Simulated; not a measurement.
# CoH3: what the settings do to the optical spectrum

Settings are changed, step by step, from a base run on CoH3.

Calculated with an electronic-structure code; DFT, PBE, plane-wave PAW, default files, scalar-relativistic, independent-particle optical response without local fields.

## Step 1: The structure

It takes space group Pm-3m (No. 221, cubic). Conventional cell: a = 2.611 Å, b = 2.611 Å, c = 2.611 Å, α = 90.00°, β = 90.00°, γ = 90.00°. Nearest to Co lie 12 H at 1.85 Å. H has 8 H at 1.85 Å and 4 Co at 1.85 Å nearest. Farther neighbours are not listed.

## Step 2: Spectrum

The spectrum is a sum over vertical transitions between filled and empty bands at the fixed density, so many empty bands are needed.

input.yaml

```yaml
crystal:
  lattice:
    - [2.611335, 0.0, 0.0]
    - [0.0, 2.611335, 0.0]
    - [0.0, 0.0, 2.611335]
  atoms:
    - { symbol: Co, position: [0.0, 0.0, 0.0] }
    - { symbol: H, position: [0.5, 0.5, 0.0] }
    - { symbol: H, position: [0.5, 0.0, 0.5] }
    - { symbol: H, position: [0.0, 0.5, 0.5] }
kpoints:
  mp_grid: { grid: [11, 11, 11] }
scf:
  occupations: { method: fermi_dirac, width: 0.1 }
hamiltonian:
  xc: pbe
  pseudopotentials: { kind: paw }
output:
  optics:
    e_range: [0, 25]
    de: 0.05
    sigma: 0.1
    drude_damping: 0.03
    nscf_kmesh: { grid: [15, 15, 15] }
    bands: auto
```

On the command line:

```console
$ dft run input.yaml --threads 2 --pin off --max-ram 5120MiB --backend cpu --events-out ev --progress --plain --runs-dir out
```

Numbers of over 12 decimals in the logs are rounded to 6 here.

The program printed:

```text
[...]
Crystal: 4 atoms, lattice volume = 17.807 Å³
Basis set: ecut = 420 eV, 365 PW (Γ)
Bands: 14, of which v1, the nominal top of the filled ones, is band 10 counted from 1 (9 counted from 0)
[...]
Space group: Pm-3m (ITA 221), of the structure as read, at distance tolerance 2.6e-5 Å
k-points: 56 of 1331
[...]
SCF 1 converged in 8 iterations: F = -5172.761837 eV  dr2 = 1.40e-13
[...]
SCF converged after 8 iterations
Free energy (F): -5172.761837 eV
[...]
Fermi energy:    13.837444 eV
[...]
(head of the table of spectra)
# intraband_term = drude
# n_periodic_directions = 3
# eps1_interband_at_0(xx yy zz xy xz yz) = 49.088018 49.088018 49.088018 0.000000 -0.000000 0.000000
# eps1_interband_at_0_completed(xx yy zz) = 49.114382 49.114382 49.114382
# k_sum = mesh_cells
# eps2_relative_error = 0.0014
# drude_weight_relative_error = 0.0039
# eps1_interband_at_0_relative_error = 0.0037
# f_sum_interband_n_eff(xx yy zz) = 12.360374 12.360374 12.360374
# f_sum_interband_n_eff_momentum_only(xx yy zz) = 7.797326 7.797326 7.797326
# fermi_ev = 13.840165
# fermi_mp_grid = 15 15 15
# fermi_mp_shift = 0 0 0
# occupation_method = fermi_dirac
# smearing_width_ev = 1e-1
# drude_damping_ev = 3e-2
# drude_plasma_energy_squared_ev2(xx yy zz xy xz yz) = 21.105427 21.105427 21.105427 0.000000 -0.000000 0.000000
# drude_plasma_energy_ev(xx yy zz) = 4.594064 4.594064 4.594064
# f_sum_intraband_n_eff(xx yy zz) = 0.272563 0.272563 0.272563
# f_sum_n_eff(xx yy zz) = 12.632937 12.632937 12.632937 of n_electrons = 20.000000
```

The job ended after 32 s (2 threads of Arm Neoverse V1, shared host; peak memory 0.72 GiB; 63 s of CPU time).

Numbers from this step:

- main peak of the optical conductivity above 1 eV, first axis: 5.986 eV
- Drude plasma energy, first axis: 4.594 eV
- bands summed: 43
- spectra valid up to: 67.7119 eV
- program's estimate of the k-sum error in Im epsilon: 0.14 %
- electrons in the f-sum: 12.63

The Im ε, any direction has structure finer than the step of the table below, so its rows give means over 0.5 eV, whole bins alone (the curve runs from 0.3 to 25 eV). Peaks (eV: height): 0.80: 26.5, 1.55: 27.7, 2.85: 13.8, 5.50: 16.3, 6.90: 12.0.

Table of Im ε, any direction by photon energy; means over each step:

photon energy (eV), Im ε, any direction and a bar:
```
      1.0       24.8 #############################
      1.5       25.5 ##############################
      2.0       19.0 ######################
      2.5       11.4 #############
      3.0       11.1 #############
      3.5        5.5 ######
      4.0        4.5 #####
      4.5        6.1 #######
      5.0        9.1 ##########
      5.5       13.6 ################
      6.0       14.0 ################
      6.5        8.7 ##########
      7.0       10.2 ############
      7.5        8.1 #########
      8.0        7.7 #########
      8.5        6.2 #######
      9.0        5.0 #####
      9.5        4.5 #####
     10.0        4.2 ####
     10.5        3.9 ####
     11.0        3.0 ###
     11.5        2.6 ##
     12.0        4.3 #####
     12.5        4.5 #####
     13.0        3.2 ###
     13.5        2.8 ###
     14.0        2.5 ##
     14.5        2.4 ##
     15.0        2.2 ##
     15.5        1.9 ##
     16.0        1.7 #
     16.5        1.5 #
     17.0        1.4 #
     17.5        1.3 #
     18.0        1.0 #
     18.5        0.8 
     19.0        0.8 
     19.5        0.7 
     20.0        0.6 
     20.5        0.5 
     21.0        0.5 
     21.5        0.5 
     22.0        0.5 
     22.5        0.5 
     23.0        0.5 
     23.5        0.5 
     24.0        0.5 
     24.5        0.5
```

## Step 3: Sum at the mesh points, 15×15×15

How good is the plain sum over mesh points?

input.yaml, as its differences from that of step 2:

```diff
@@ -24,2 +24,3 @@
     nscf_kmesh: { grid: [15, 15, 15] }
+    kdotp_interpolation: "off"
     bands: auto
```

The program printed:

```text
[...]
Crystal: 4 atoms, lattice volume = 17.807 Å³
Basis set: ecut = 420 eV, 365 PW (Γ)
Bands: 14, of which v1, the nominal top of the filled ones, is band 10 counted from 1 (9 counted from 0)
[...]
k-points: 56 of 1331
[...]
SCF 1 converged in 8 iterations: F = -5172.761837 eV  dr2 = 1.40e-13
[...]
SCF converged after 8 iterations
Free energy (F): -5172.761837 eV
[...]
Fermi energy:    13.837444 eV
[...]
(head of the table of spectra)
# intraband_term = drude
# n_periodic_directions = 3
[...]
# eps1_interband_at_0_completed(xx yy zz) = 34.607375 34.607375 34.607375
# k_sum = mesh_points (output.optics.kdotp_interpolation: off)
# f_sum_interband_n_eff(xx yy zz) = 12.348741 12.348741 12.348741
# f_sum_interband_n_eff_momentum_only(xx yy zz) = 7.796195 7.796195 7.796195
# fermi_ev = 13.842524
# fermi_mp_grid = 15 15 15
# fermi_mp_shift = 0 0 0
# occupation_method = fermi_dirac
# smearing_width_ev = 1e-1
# intraband_participation_number = 247.600413 of 3375 mesh points
# intraband_mesh_spread = 0.829041
# drude_damping_ev = 3e-2
[...]
# drude_plasma_energy_ev(xx yy zz) = 4.812643 4.812643 4.812643
# intraband_mesh_error_estimate(xx yy zz lowest highest) = +0.099282 +0.099282 +0.099282 +0.099282 +0.099282
# f_sum_intraband_n_eff(xx yy zz) = 0.299117 0.299117 0.299117
# f_sum_n_eff(xx yy zz) = 12.647954 12.647954 12.647954 of n_electrons = 20.000000
```

Elapsed: 10 s, on 2 threads; peak memory 0.34 GiB.

This step gave:

- Drude plasma energy, first axis: 4.813 eV
- spectra valid up to: 67.8340 eV
- electrons in the f-sum: 12.65

The sum runs over mesh points 0.16 Å⁻¹ apart with no interpolation, so peaks are partly noise of the mesh, and the Drude plasma energy, a sum over the Fermi surface, isn't converged.

The Im ε has structure finer than the step of the table below, so its rows give means over 1 eV, whole bins alone (the curve runs from 0.3 to 25 eV). Peaks (eV: height): base run 0.8: 26.5, 1.6: 27.7, 2.9: 13.8, 5.5: 16.3, 6.9: 12.0; sum at the mesh points, 15×15×15 0.8: 37.3, 1.1: 30.9, 1.4: 29.0, 2.0: 23.5, 2.9: 13.6, 6.0: 17.2, 6.8: 12.9.

The runs together. The Im ε by photon energy; means over each step:

| photon energy (eV) | base run | sum at the mesh points, 15×15×15 |
| --- | --- | --- |
| 1 | 24.7 | 24.6 |
| 2 | 19.1 | 18.6 |
| 3 | 9.76 | 9.85 |
| 4 | 4.80 | 4.74 |
| 5 | 9.50 | 9.43 |
| 6 | 12.9 | 12.9 |
| 7 | 8.97 | 9.00 |
| 8 | 7.61 | 7.72 |
| 9 | 5.12 | 5.12 |
| 10 | 4.20 | 4.09 |
| 11 | 3.06 | 3.23 |
| 12 | 4.05 | 4.00 |
| 13 | 3.33 | 3.32 |
| 14 | 2.53 | 2.49 |
| 15 | 2.19 | 2.22 |
| 16 | 1.66 | 1.72 |
| 17 | 1.42 | 1.33 |
| 18 | 1.03 | 1.09 |
| 19 | 0.749 | 0.729 |
| 20 | 0.586 | 0.580 |
| 21 | 0.507 | 0.505 |
| 22 | 0.509 | 0.545 |
| 23 | 0.509 | 0.470 |
| 24 | 0.519 | 0.550 |

The Drude plasma energy along the first axis goes from 4.59 to 4.81 eV, in 31 % of the base run's time.

## Step 4: Bands of the ground state alone

The geometry of step 2 again, with the band count changed.

How many empty bands does the window need?

input.yaml, as its differences from that of step 3:

```diff
@@ -14,2 +14,3 @@
   occupations: { method: fermi_dirac, width: 0.1 }
+  n_extra_bands: 12
 hamiltonian:
@@ -24,3 +25,2 @@
     nscf_kmesh: { grid: [15, 15, 15] }
-    kdotp_interpolation: "off"
-    bands: auto
+    bands: scf
```

The program printed:

```text
[...]
Crystal: 4 atoms, lattice volume = 17.807 Å³
Basis set: ecut = 420 eV, 365 PW (Γ)
Bands: 22, of which v1, the nominal top of the filled ones, is band 10 counted from 1 (9 counted from 0)
[...]
k-points: 56 of 1331
[...]
SCF 1 converged in 8 iterations: F = -5172.761837 eV  dr2 = 3.03e-13
[...]
SCF converged after 8 iterations
Free energy (F): -5172.761837 eV
[...]
Fermi energy:    13.837444 eV
[...]
(head of the table of spectra)
# intraband_term = drude
# n_periodic_directions = 3
[...]
# k_sum = mesh_cells
# eps2_relative_error = 0.0014
# drude_weight_relative_error = 0.0057
# eps1_interband_at_0_relative_error = 0.0037
# f_sum_interband_n_eff(xx yy zz) = 8.730354 8.730354 8.730354
# f_sum_interband_n_eff_momentum_only(xx yy zz) = 6.212884 6.212884 6.212884
# fermi_ev = 13.840395
# fermi_mp_grid = 15 15 15
# fermi_mp_shift = 0 0 0
# occupation_method = fermi_dirac
# smearing_width_ev = 1e-1
# drude_damping_ev = 3e-2
[...]
# drude_plasma_energy_ev(xx yy zz) = 4.593923 4.593923 4.593923
# f_sum_intraband_n_eff(xx yy zz) = 0.272546 0.272546 0.272546
# f_sum_n_eff(xx yy zz) = 9.002901 9.002901 9.002901 of n_electrons = 20.000000
# n_bands = 22
```

It took 13 s on 2 threads; peak memory 0.65 GiB.

Read-outs, printed or worked out from the files:

| Item | Value |
| --- | --- |
| Drude plasma energy, first axis | 4.594 eV |
| bands summed | 22 |
| spectra valid up to | 29.27 eV |
| electrons in the f-sum | 9.003 |

The Im ε has structure finer than the step of the table below, so its rows give means over 1 eV, whole bins alone (the curve runs from 0.3 to 25 eV). Peaks (eV: height): base run 0.8: 26.5, 1.6: 27.7, 2.9: 13.8, 5.5: 16.3, 6.9: 12.0; bands of the ground state alone 0.8: 26.5, 1.6: 27.7, 2.9: 13.8, 5.5: 16.3, 6.9: 12.0.

The runs together. Table of Im ε by photon energy; means over each step:

| photon energy (eV) | base run | bands of the ground state alone |
| --- | --- | --- |
| 1 | 24.7 | 24.7 |
| 2 | 19.1 | 19.1 |
| 3 | 9.76 | 9.76 |
| 4 | 4.80 | 4.80 |
| 5 | 9.50 | 9.50 |
| 6 | 12.9 | 12.9 |
| 7 | 8.97 | 8.96 |
| 8 | 7.61 | 7.61 |
| 9 | 5.12 | 5.12 |
| 10 | 4.20 | 4.20 |
| 11 | 3.06 | 3.06 |
| 12 | 4.05 | 4.05 |
| 13 | 3.33 | 3.33 |
| 14 | 2.53 | 2.53 |
| 15 | 2.19 | 2.19 |
| 16 | 1.66 | 1.66 |
| 17 | 1.42 | 1.42 |
| 18 | 1.03 | 1.03 |
| 19 | 0.749 | 0.749 |
| 20 | 0.586 | 0.586 |
| 21 | 0.507 | 0.507 |
| 22 | 0.509 | 0.509 |
| 23 | 0.509 | 0.509 |
| 24 | 0.519 | 0.519 |

The conductivity's main peak above 1 eV stays at 5.99 eV and the Drude plasma energy along the first axis stays at 4.59 eV, in 39 % of the base run's time.

## Step 5: Functional r2SCAN

r2SCAN is a meta-GGA; through the kinetic-energy density it tends to open gaps somewhat over a GGA.

This step: DFT, r2SCAN, plane-wave PAW, default files, scalar-relativistic, independent-particle optical response without local fields.

input.yaml, as its differences from that of step 4:

```diff
@@ -14,5 +14,4 @@
   occupations: { method: fermi_dirac, width: 0.1 }
-  n_extra_bands: 12
 hamiltonian:
-  xc: pbe
+  xc: r2scan
   pseudopotentials: { kind: paw }
@@ -25,2 +24,2 @@
     nscf_kmesh: { grid: [15, 15, 15] }
-    bands: scf
+    bands: auto
```

The program printed:

```text
[...]
Crystal: 4 atoms, lattice volume = 17.807 Å³
Basis set: ecut = 500 eV, 461 PW (Γ), exchange–correlation on 80×80×80 points (64 copies of the dense FFT grid, shifted against one another)
Bands: 14, of which v1, the nominal top of the filled ones, is band 10 counted from 1 (9 counted from 0)
[...]
k-points: 56 of 1331
[...]
SCF 1 converged in 11 iterations: F = -5178.023027 eV  dr2 = 1.92e-13
[...]
SCF converged after 11 iterations
Free energy (F): -5178.023027 eV
[...]
Fermi energy:    13.746904 eV
[...]
(head of the table of spectra)
# intraband_term = drude
# n_periodic_directions = 3
[...]
# eps1_interband_at_0_completed(xx yy zz) = 47.029877 47.029877 47.029877
# k_sum = mesh_cells
# eps2_relative_error = 0.0016
# drude_weight_relative_error = 0.0041
# eps1_interband_at_0_relative_error = 0.0037
# f_sum_interband_n_eff(xx yy zz) = 13.022236 13.022236 13.022236
# f_sum_interband_n_eff_momentum_only(xx yy zz) = 7.491138 7.491138 7.491138
# fermi_ev = 13.748762
# fermi_mp_grid = 15 15 15
# fermi_mp_shift = 0 0 0
# occupation_method = fermi_dirac
# smearing_width_ev = 1e-1
# drude_damping_ev = 3e-2
[...]
# drude_plasma_energy_ev(xx yy zz) = 4.486595 4.486595 4.486595
# f_sum_intraband_n_eff(xx yy zz) = 0.259960 0.259960 0.259960
# f_sum_n_eff(xx yy zz) = 13.282196 13.282196 13.282196 of n_electrons = 20.000000
```

The job ended after 38 s (2 threads; peak memory 0.79 GiB; 74 s of CPU time).

This step gave:

```
main peak of the optical conductivity above 1 eV, first axis : 6.260 eV
Drude plasma energy, first axis                              : 4.487 eV
bands summed                                                 : 43
spectra valid up to                                          : 70.6393 eV
program's estimate of the k-sum error in Im epsilon          : 0.16 %
electrons in the f-sum                                       : 13.28
```

The Im ε has structure finer than the step of the table below, so its rows give means over 1 eV, whole bins alone (the curve runs from 0.3 to 25 eV). Peaks (eV: height): base run 0.8: 26.5, 1.6: 27.7, 2.9: 13.8, 5.5: 16.3, 6.9: 12.0; functional r2SCAN 0.8: 24.7, 1.8: 24.2, 3.0: 13.9, 6.2: 17.5, 7.3: 10.7.

The runs together. Im ε against photon energy; means over each step:

| photon energy (eV) | base run | functional r2SCAN |
| --- | --- | --- |
| 1 | 24.7 | 22.0 |
| 2 | 19.1 | 19.2 |
| 3 | 9.76 | 10.8 |
| 4 | 4.80 | 5.10 |
| 5 | 9.50 | 7.87 |
| 6 | 12.9 | 14.0 |
| 7 | 8.97 | 8.55 |
| 8 | 7.61 | 7.64 |
| 9 | 5.12 | 5.48 |
| 10 | 4.20 | 3.75 |
| 11 | 3.06 | 3.50 |
| 12 | 4.05 | 2.60 |
| 13 | 3.33 | 4.10 |
| 14 | 2.53 | 2.87 |
| 15 | 2.19 | 2.35 |
| 16 | 1.66 | 2.01 |
| 17 | 1.42 | 1.56 |
| 18 | 1.03 | 1.37 |
| 19 | 0.749 | 0.950 |
| 20 | 0.586 | 0.701 |
| 21 | 0.507 | 0.565 |
| 22 | 0.509 | 0.497 |
| 23 | 0.509 | 0.498 |
| 24 | 0.519 | 0.495 |

The conductivity's main peak above 1 eV goes from 5.99 to 6.26 eV and the Drude plasma energy along the first axis goes from 4.59 to 4.49 eV, at about the same cost.

## Step 6: Volume, +6 %

Deforming the cell changes overlaps and with them gaps and oscillator strengths.

This step: DFT, PBE, plane-wave PAW, default files, scalar-relativistic, independent-particle optical response without local fields.

input.yaml, the sections that differ from step 5:

```yaml
crystal:
  lattice:
    - [2.6625506496, 0.0, 0.0]
    - [0.0, 2.6625506496, 0.0]
    - [0.0, 0.0, 2.6625506496]
  atoms:
    - { symbol: Co, position: [0.0, 0.0, 0.0] }
    - { symbol: H, position: [0.5, 0.5, 0.0] }
    - { symbol: H, position: [0.5, 0.0, 0.5] }
    - { symbol: H, position: [0.0, 0.5, 0.5] }
hamiltonian:
  xc: pbe
  pseudopotentials: { kind: paw }
# kpoints, scf, output: as in step 5
```

The program printed:

```text
[...]
Crystal: 4 atoms, lattice volume = 18.875 Å³
Basis set: ecut = 420 eV, 365 PW (Γ)
Bands: 14, of which v1, the nominal top of the filled ones, is band 10 counted from 1 (9 counted from 0)
[...]
k-points: 56 of 1331
[...]
SCF 1 converged in 8 iterations: F = -5172.727081 eV  dr2 = 3.88e-13
[...]
SCF converged after 8 iterations
Free energy (F): -5172.727081 eV
[...]
Fermi energy:    12.759489 eV
[...]
(head of the table of spectra)
# intraband_term = drude
# n_periodic_directions = 3
[...]
# eps1_interband_at_0_completed(xx yy zz) = 52.001281 52.001281 52.001281
# k_sum = mesh_cells
# eps2_relative_error = 0.0014
# drude_weight_relative_error = 0.0040
# eps1_interband_at_0_relative_error = 0.0037
# f_sum_interband_n_eff(xx yy zz) = 12.414200 12.414200 12.414200
# f_sum_interband_n_eff_momentum_only(xx yy zz) = 7.840572 7.840572 7.840572
# fermi_ev = 12.761151
# fermi_mp_grid = 15 15 15
# fermi_mp_shift = 0 0 0
# occupation_method = fermi_dirac
# smearing_width_ev = 1e-1
# drude_damping_ev = 3e-2
[...]
# drude_plasma_energy_ev(xx yy zz) = 4.432734 4.432734 4.432734
# f_sum_intraband_n_eff(xx yy zz) = 0.268981 0.268981 0.268981
# f_sum_n_eff(xx yy zz) = 12.683181 12.683181 12.683181 of n_electrons = 20.000000
```

It took 34 s on 2 threads; peak memory 0.73 GiB; 67 s of CPU time.

Read-outs, printed or worked out from the files:

* main peak of the optical conductivity above 1 eV, first axis: 5.652 eV
* Drude plasma energy, first axis: 4.433 eV
* bands summed: 45
* spectra valid up to: 68.9600 eV
* program's estimate of the k-sum error in Im epsilon: 0.14 %
* electrons in the f-sum: 12.68

The atoms keep their fractional positions in the strained cell; they aren't relaxed.

[end of part 1 of 2]

[Logs are printed without paths, hosts, clocks, repeated set-up lines and the standing remarks that a program may print on its own settings, such as how far it seeks lower states.]

[Hosts, paths, dates, database ids (printed as entryN), source tags and the programs' standing remarks are cut or masked in the printed files.]
